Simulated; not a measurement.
**LiBr (Fm-3m): thermal expansion from first principles**

Aim: the lattice, expansion, heat capacity and bulk modulus of LiBr as it warms.

Measurements to reproduce:
- volume expansion coefficient 149.4 1e-6/K and heat capacity C_P per formula unit 48.9 J/mol/K near room temperature (given in “High-Throughput Prediction of Finite-Temperature Properties using the Quasi-Harmonic Approximation”, 2016, arXiv:1603.06924)
- volume expansion coefficient 146.7 1e-6/K near room temperature (given in “Descriptors for thermal expansion in solids”, 2017, arXiv:1701.03966)

Calculated with an electronic-structure code; DFT LDA, scalar-relativistic, plane waves, PAW.

**1. Set-up**

It takes space group Fm-3m (No. 225, cubic). The conventional cell has a = 5.501 Å, b = 5.501 Å, c = 5.501 Å, α = 90.00°, β = 90.00°, γ = 90.00°. Li has 6 Br at 2.75 Å nearest. Nearest to Br lie 6 Li at 2.75 Å. Farther neighbours and most contacts between anions are not listed.

Structure file:

```cif
data_structure
_symmetry_space_group_name_H-M 'P 1'
_symmetry_Int_Tables_number 1
_cell_length_a 3.8900
_cell_length_b 3.8900
_cell_length_c 3.8900
_cell_angle_alpha 60.000
_cell_angle_beta 60.000
_cell_angle_gamma 60.000
_cell_volume 41.62
loop_
_atom_site_label
_atom_site_type_symbol
_atom_site_fract_x
_atom_site_fract_y
_atom_site_fract_z
_atom_site_occupancy
Li1 Li 0.00000 0.00000 0.00000 1
Br2 Br 0.50000 0.50000 0.50000 1
```

**2. Probe on a coarse mesh**

A cheap single point shows whether the cell is a metal or an insulator and how far it is from rest; that sets the k-mesh and the occupations of what follows.

input.yaml

```yaml
crystal:
  lattice:
    - [0.0, 2.75065, 2.75065]
    - [2.75065, 0.0, 2.75065]
    - [2.75065, 2.75065, 0.0]
  atoms:
    - { symbol: Li, position: [0.0, 0.0, 0.0] }
    - { symbol: Br, position: [0.5, 0.5, 0.5] }
kpoints:
  mp_grid: { grid: [6, 6, 6] }
hamiltonian:
  xc: lda
scf:
  occupations: { method: gaussian, width: 0.1 }
output:
  forces: true
  stress: true
  eigenvalues: true
```

The run is started by

```bash
$ dft run input.yaml --threads 4 --pin off --max-ram 16384MiB --backend cpu --events-out ev --progress --plain --runs-dir out
```

Numbers of over 12 decimals in the logs are rounded to 6 here.

The program printed:

```text
Engine: dft, x86_64-unknown-linux-gnu
Pseudopotentials: kind: paw
Pseudopotential: Li, paw, valence charge 3, recommended cutoff 420 eV (normal), Li.paw
Pseudopotential: Br, paw, valence charge 7, recommended cutoff 420 eV (normal), Br.paw
Functional definition: SPW92
  exchange = slater_x
  correlation = pw_c
Crystal: 2 atoms, lattice volume = 41.623 Å³
Basis set: ecut = 420 eV, 869 PW (Γ)
Bands: 9, of which v1, the nominal top of the filled ones, is band 5 counted from 1 (4 counted from 0)
Symmetry: 48 space group operations
Space group: Fm-3m (ITA 225), of the structure as read, at distance tolerance 3.5e-5 Å
k-points: 16 of 216
Non-local potential: Li, projectors of the file, l = 0: 3, l = 1: 2, l = 2: 1
Non-local potential: Br, projectors of the file, l = 0: 2, l = 1: 2, l = 2: 2
PAW form: soft (Blöchl's): semilocal exchange-correlation on the pseudo side does not see the compensation charge
PAW frozen core: Br, regenerated for the run's functional, and the local potential with it (the file was generated under x = pbe(κ = 0.804, μ = 0.219515), c = pbe(β = 0.066725))
PAW one-centre angular grid: Li, 110 points (default); XC on 64 Gauss nodes
PAW one-centre angular grid: Br, 110 points (default); XC on 64 Gauss nodes
Initial density: superposition of atomic densities (neutral atoms: chi_scale 0, normalization atom), corrected by the library's trained network
Initial wavefunctions: pseudopotential atomic-orbital guess
Functional: x = slater, c = lda
SCF iter   1: F=—  HF=-2898.640834 eV  |F-HF|=—  |Δ(HF+E_count)|=         —  Δρ=4.78e-3  dr2=4.46e-3  ethr=1.77e-3  ⟨swp⟩=5.6  Hψ=1002  notcnv=0
preconditioner: auto → none  [insulator: Δε(μ)=4.641 eV  Ē_g=12.750 eV  σ=0.100 eV  W_gap=1.00  n_scr=8 (ndim 8)  ℏωp=16.3 eV  f_vac=0.000  D(μ)=0.00/eV (n_scr^D=0)  ε∞_Penn≈2.6]
SCF iter   2: F=—  HF=-2898.636744 eV  |F-HF|=—  |Δ(HF+E_count)|=   4.09e-3  Δρ=2.17e-3  dr2=9.52e-4  ethr=4.46e-5  ⟨swp⟩=2.0  Hψ=329  notcnv=0
SCF iter   3: F=—  HF=-2898.635940 eV  |F-HF|=—  |Δ(HF+E_count)|=   8.05e-4  Δρ=1.31e-4  dr2=4.54e-6  ethr=9.52e-6  ⟨swp⟩=2.0  Hψ=160  notcnv=0
SCF iter   4: F=—  HF=-2898.635937 eV  |F-HF|=—  |Δ(HF+E_count)|=   2.83e-6  Δρ=2.51e-5  dr2=1.48e-7  ethr=4.54e-8  ⟨swp⟩=2.8  Hψ=220  notcnv=0
iter 5 did not close the SCF: its close was put off for the readings that it lacked (scf_convergence_deferred on its scf_iter line)
SCF iter   5: F=-2898.635937 eV  HF=-2898.635937 eV  |F-HF|=3.86e-9  |Δ(HF+E_count)|=   4.56e-8  Δρ=7.39e-6  dr2=8.93e-9  ethr=1.48e-9  ⟨swp⟩=2.1  Hψ=209  notcnv=0
SCF iter   6: F=-2898.635937 eV  HF=-2898.635937 eV  |F-HF|=1.81e-10  |Δ(HF+E_count)|=   1.63e-9  Δρ=1.60e-6  dr2=3.93e-10  ethr=8.93e-11  ⟨swp⟩=2.9  Hψ=579  notcnv=0
SCF 1 converged in 6 iterations: F = -2898.635937 eV  dr2 = 3.93e-10
  greatest PAW one-centre occupation: 1.000 electrons in one spin orbital (limit 2), on the Li atom at site 0 (counted from 0), in its partial waves of l = 0
SCF converged after 6 iterations
Free energy (F): -2898.635937 eV
Harris-Foulkes:  -2898.635937 eV  (|F-HF|=1.81e-10)
Internal energy: -2898.635937 eV  (E = F + TS)
E sigma→0 (E₀):  -2898.635937 eV
Fermi energy:    4.112442 eV
--- Per-component energies (eV) ---
  E_band       = -102.825471
  E_kinetic    = 155.814503
  E_local      = -313.398220  (includes V_loc(G=0)·N_el)
  E_nonlocal   = 38.735806
  E_hartree    = 79.520693
  E_xc         = -272.436458
  E_vxc        = -119.436403  (∫ρ·V_xc dr)
  E_paw        = -2179.153671  (= ΣΔE_a)
  E_vpaw       = -23.582391  (= ΣTr[D̂ρ^β])
  E_aug_tail   = 0.000003  (compensation charges beyond the density's cutoff)
  E_ewald      = -407.925104
  E_core_change = 0.206511  (= ΣΔE_core)
  E_smearing   = -0.000000  (= −TS)
  E_closure    = 0.000000  (closes the sum)
  Σ components = -2898.635937   (vs F -2898.635937, Δ=0.00e0)
--- Forces (eV/Å), atoms counted from 1 ---
  atom   1  Li    -0.00000000     0.00000000     0.00000000
  atom   2  Br     0.00000000    -0.00000000     0.00000000
  max |Σ_I F_I| component: 1.03e-31 eV/Å
--- Stress (GPa, compression-positive) ---
       -2.787180       0.000000      -0.000000
       -0.000000      -2.787180      -0.000000
        0.000000      -0.000000      -2.787180
  P = ⅓ Tr σ = -2.7872 GPa (-27.872 kbar)
--- Band table (eV; the first three rows and the last of 16) ---
  k-point 0: bands = ["-41.5188", "-11.7088", "1.7897", "1.7897", "1.7897", "6.4328", "12.1659", "12.1659", "12.1659"]
  k-point 1: bands = ["-41.5185", "-11.5999", "0.8217", "1.7179", "1.7179", "7.2278", "11.1773", "11.5617", "11.5617"]
  k-point 2: bands = ["-41.5179", "-11.3656", "-0.5671", "1.5869", "1.5869", "7.3816", "10.1901", "10.1901", "12.0986"]
  k-point 15: bands = ["-41.5172", "-11.0508", "-0.8026", "0.0629", "0.6291", "8.7643", "9.9176", "11.3524", "12.1100"]
```

The job ended after 4.5 s (4 threads of Intel Xeon Platinum 8259CL at 2.50GHz (Skylake/Cascade Lake), shared host; peak memory 0.33 GiB; 5 s of CPU time).

The column dr2 measures how far the density is from self-consistency, as an energy; F and HF (Harris–Foulkes) agree once it is small.

Numbers from this step:

```
pressure          : -2.787 GPa
gap on the k-mesh : 4.643 eV
volume per atom   : 20.81 Å³
```

The start is under -2.8 GPa at this level and looks like an insulator or semiconductor on this mesh.

**3. Relaxation**

The vibrations must be taken about the equilibrium of this functional, not about the starting cell, so the structure is relaxed.

input.yaml, the sections that differ from step 2:

```yaml
kpoints:
  mp_grid: { grid: [8, 8, 8] }
scf:
  occupations: { method: gaussian, width: 0.02 }
relax:
  adjacent_minimum: "off"
  f_tol: 0.005
  max_steps: 80
  cell: { stress_tol: 0.05 }
# crystal, hamiltonian, output: as in step 2
```

The program printed:

```text
[...]
Crystal: 2 atoms, lattice volume = 41.623 Å³
Basis set: ecut = 420 eV, 869 PW (Γ)
Bands: 9, of which v1, the nominal top of the filled ones, is band 5 counted from 1 (4 counted from 0)
Symmetry: 48 space group operations
[...]
k-points: 29 of 512
[...]
SCF iter   1: F=—  HF=-2898.641237 eV  |F-HF|=—  |Δ(HF+E_count)|=         —  Δρ=4.79e-3  dr2=4.49e-3  ethr=1.77e-3  ⟨swp⟩=5.1  Hψ=1911  notcnv=0
[...]
SCF iter   6: F=-2898.636326 eV  HF=-2898.636326 eV  |F-HF|=6.37e-12  |Δ(HF+E_count)|=   1.20e-9  Δρ=1.18e-6  dr2=1.61e-10  ethr=6.25e-11  ⟨swp⟩=2.0  Hψ=855  notcnv=0
SCF 1 converged in 6 iterations: F = -2898.636326 eV  dr2 = 1.61e-10
[...]
relax step   1: F+E_penalty+E_count = -2898.63632589 eV  Δ(F+E_penalty+E_count) = +0.000e0 eV  max|allowed force component| = 3.422e-29 eV/Å  Δτ_max = 0.0000 Å  P = -2.794 GPa  Ω = 41.623 Å³  (6 SCF iters, dr2 threshold 1.00e-7 eV, accepted)
Crystal: 2 atoms, lattice volume = 37.377 Å³
Basis set: ecut = 420 eV, 725 PW (Γ)
[...]
iter 1 solved again at ethr=2.38e-5 eV; its pass at ethr=3.10e-3 eV (dr2=2.38e-3 eV) is discarded
[...]
SCF iter   5: F=-2898.677211 eV  HF=-2898.677211 eV  |F-HF|=5.84e-10  |Δ(HF+E_count)|=   3.32e-8  Δρ=2.84e-6  dr2=1.39e-9  ethr=1.20e-9  ⟨swp⟩=2.9  Hψ=905  notcnv=0
SCF 2 converged in 5 iterations: F = -2898.677211 eV  dr2 = 1.39e-9
relax step   2: F+E_penalty+E_count = -2898.67721068 eV  Δ(F+E_penalty+E_count) = -4.088e-2 eV  max|allowed force component| = 2.117e-29 eV/Å  Δτ_max = 0.0000 Å  P = +0.048 GPa  Ω = 37.377 Å³  energy of the carried Pulay correction = +6.273e-4 eV  (5 SCF iters, dr2 threshold 2.00e-7 eV, accepted)
[...]
SCF iter   5: F=-2898.676543 eV  HF=-2898.676543 eV  |F-HF|=2.73e-12  |Δ(HF+E_count)|=  6.37e-12  Δρ=1.06e-7  dr2=1.44e-12  ethr=1.00e-12  ⟨swp⟩=6.6  Hψ=1253  notcnv=0
SCF 3 converged in 5 iterations: F = -2898.676543 eV  dr2 = 1.44e-12
relax step   3: F+E_penalty+E_count = -2898.67654266 eV  Δ(F+E_penalty+E_count) = +6.680e-4 eV  max|allowed force component| = 2.245e-29 eV/Å  Δτ_max = 0.0000 Å  P = +0.049 GPa  Ω = 37.377 Å³  stress off target by 4.92e-2 GPa  SCF on the basis re-selected at this cell (its energy is not comparable with the rows above)  (5 SCF iters)
basis re-selected at this cell: Δ(F+E_penalty+E_count) = +6.680e-4 eV, ΔP = +0.002 GPa vs the last step (what re-selecting the basis moved, of the pressure what is left beyond the Pulay correction that the steps carried, after the strain that the cell walked since its last selection, with what the two solves' SCF thresholds leave and, on support functions, any second-order correction that the steps lacked; it is no m [...]
SCF converged after 5 iterations
Free energy (F): -2898.676543 eV
[...]
Internal energy: -2898.676543 eV  (E = F + TS)
E sigma→0 (E₀):  -2898.676543 eV
Fermi energy:    5.365478 eV
[...]
--- Stress (GPa, compression-positive) ---
        0.049245      -0.000000      -0.000000
       -0.000000       0.049245      -0.000000
       -0.000000      -0.000000       0.049245
  P = ⅓ Tr σ = 0.0492 GPa (0.492 kbar)
--- Band table (eV; the first three rows and the last of 29) ---
[...]
--- Relaxed structure (2 steps of the walk, 2 accepted, 1 SCFs on fresh bases) ---
  F+E_penalty+E_count = -2898.67654266 eV   max|allowed force component| = 2.245e-29 eV/Å   (the final SCF, on the basis selected at the relaxed cell)
  cell:  # Å, volume = 37.3773 Å³
    - [0, 2.653746, 2.653746]
    - [2.653746, 0, 2.653746]
    - [2.653746, 2.653746, 0]
  atoms:
    - { symbol: Li, position: [0, 0, 0] }
    - { symbol: Br, position: [0.500000, 0.500000, 0.500000] }
```

Elapsed: 5.3 s, on 4 threads; peak memory 0.37 GiB; 7.4 s of CPU time.

Step by step:

| step | energy less that of the first step (eV) | largest force component (eV/Å) | pressure (GPa) | volume (Å³) |
| --- | --- | --- | --- | --- |
| 1 | 0.0000 | 0.0000 | -2.79 | 41.62 |
| 2 | -0.0409 | 0.0000 | 0.05 | 37.38 |
| 3* | -0.0402 | 0.0000 | 0.05 | 37.38 |

Relaxation steps marked * repeat the geometry before them on a plane-wave basis chosen anew for their cell, so energy and pressure can jump there.

The run keeps the 48 symmetry operations that it works with, so distortions that break them were not tested.

| conventional cell, symmetrised | before | after | change |
| --- | --- | --- | --- |
| a (Å) | 5.501 | 5.307 | -3.5 % |
| b (Å) | 5.501 | 5.307 | -3.5 % |
| c (Å) | 5.501 | 5.307 | -3.5 % |
| volume (Å³/atom) | 20.81 | 18.69 | -10.2 % |

The relaxed structure:

```
Li Br
1.0
     0.00000    2.65375    2.65375
     2.65375    0.00000    2.65375
     2.65375    2.65375    0.00000
Li Br
1 1
Cartesian
  0.0000 0.0000 0.0000
  2.6537 2.6537 2.6537
```

This step gave:

* pressure: 0.04924 GPa
* gap on the k-mesh: 5.158 eV
* volume per atom: 18.69 Å³

The relaxation ends with a pressure of 0.05 GPa.

**4. A second relaxation**

The relaxation is run once more from where the first one ended, as the script does after a large change of volume or of the gap, with mesh and occupations reviewed.

Edit input.yaml of step 3 so:

```diff
@@ -2,5 +2,5 @@
   lattice:
-    - [0.0, 2.75065, 2.75065]
-    - [2.75065, 0.0, 2.75065]
-    - [2.75065, 2.75065, 0.0]
+    - [0.0, 2.6537457271, 2.6537457271]
+    - [2.6537457271, 0.0, 2.6537457271]
+    - [2.6537457271, 2.6537457271, 0.0]
   atoms:
```

The program printed:

```text
[...]
Crystal: 2 atoms, lattice volume = 37.377 Å³
Basis set: ecut = 420 eV, 725 PW (Γ)
Bands: 9, of which v1, the nominal top of the filled ones, is band 5 counted from 1 (4 counted from 0)
Symmetry: 48 space group operations
[...]
k-points: 29 of 512
[...]
P = ⅓ Tr σ = 0.0492 GPa (0.492 kbar)
--- Band table (eV; the first three rows and the last of 29) ---
[...]
--- Relaxed structure (1 steps of the walk, 1 accepted, 1 SCFs on fresh bases) ---
[...]
cell:  # Å, volume = 37.3773 Å³
    - [0.0, 2.6537457271, 2.6537457271]
    - [2.6537457271, 0.0, 2.6537457271]
    - [2.6537457271, 2.6537457271, 0.0]
  atoms:
    - { symbol: Li, position: [0.0, 0.0, 0.0] }
    - { symbol: Br, position: [0.5, 0.5, 0.5] }
[key lines of the parts left out:]
SCF converged after 3 iterations
Free energy (F): -2898.676543 eV
Fermi energy:    5.365479 eV
```

The job ended after 0.83 s (4 threads; peak memory 0.35 GiB; 2.2 s of CPU time).

Little changed from the start: no atom moved by 0.005 Å and no cell edge by 0.1 %.

This step gave:

* pressure: 0.04925 GPa

**5. Relaxing to small residual forces and stress**

The thresholds are tightened for a last relaxation ahead of the phonons, and where mesh or smearing change with them the cell follows.

input.yaml, the sections that differ from step 4:

```yaml
scf:
  occupations: { method: fixed }
relax:
  adjacent_minimum: "off"
  f_tol: 0.001
  max_steps: 60
  cell: { stress_tol: 0.01 }
# crystal, kpoints, hamiltonian, output: as in step 4
```

The program printed:

```text
[...]
Crystal: 2 atoms, lattice volume = 37.377 Å³
Basis set: ecut = 420 eV, 725 PW (Γ)
Bands: 9, of which v1, the nominal top of the filled ones, is band 5 counted from 1 (4 counted from 0)
Symmetry: 48 space group operations
[...]
k-points: 29 of 512
[...]
P = ⅓ Tr σ = 0.0027 GPa (0.027 kbar)
--- Band table (eV; the first three rows and the last of 29) ---
[...]
--- Relaxed structure (2 steps of the walk, 2 accepted, 1 SCFs on fresh bases) ---
[...]
cell:  # Å, volume = 37.4293 Å³
    - [0, 2.654977, 2.654977]
    - [2.654977, 0, 2.654977]
    - [2.654977, 2.654977, 0]
  atoms:
    - { symbol: Li, position: [0, 0, 0] }
    - { symbol: Br, position: [0.500000, 0.500000, 0.500000] }
[key lines of the parts left out:]
SCF converged after 4 iterations
Free energy (F): -2898.676553 eV
Fermi energy:    2.772893 eV
```

Wall time 1.1 s (4 threads); peak memory 0.35 GiB; 3 s of CPU time.

Little changed from the start: no atom moved by 0.005 Å and no cell edge by 0.1 %.

Numbers from this step:

```
pressure          : 0.002719 GPa
gap on the k-mesh : 5.150 eV
volume per atom   : 18.71 Å³
```

The residual pressure is 0.0027 GPa, small enough for phonons.

[end of part 1 of 4]

[Logs are printed without paths, hosts, clocks, repeated set-up lines and the standing remarks that a program may print on its own settings, such as how far it seeks lower states.]

[Hosts, paths, dates, database ids (printed as entryN), source tags and the programs' standing remarks are cut or masked in the printed files.]

[A step with changed settings may run another functional than the one named; its input shows which.]
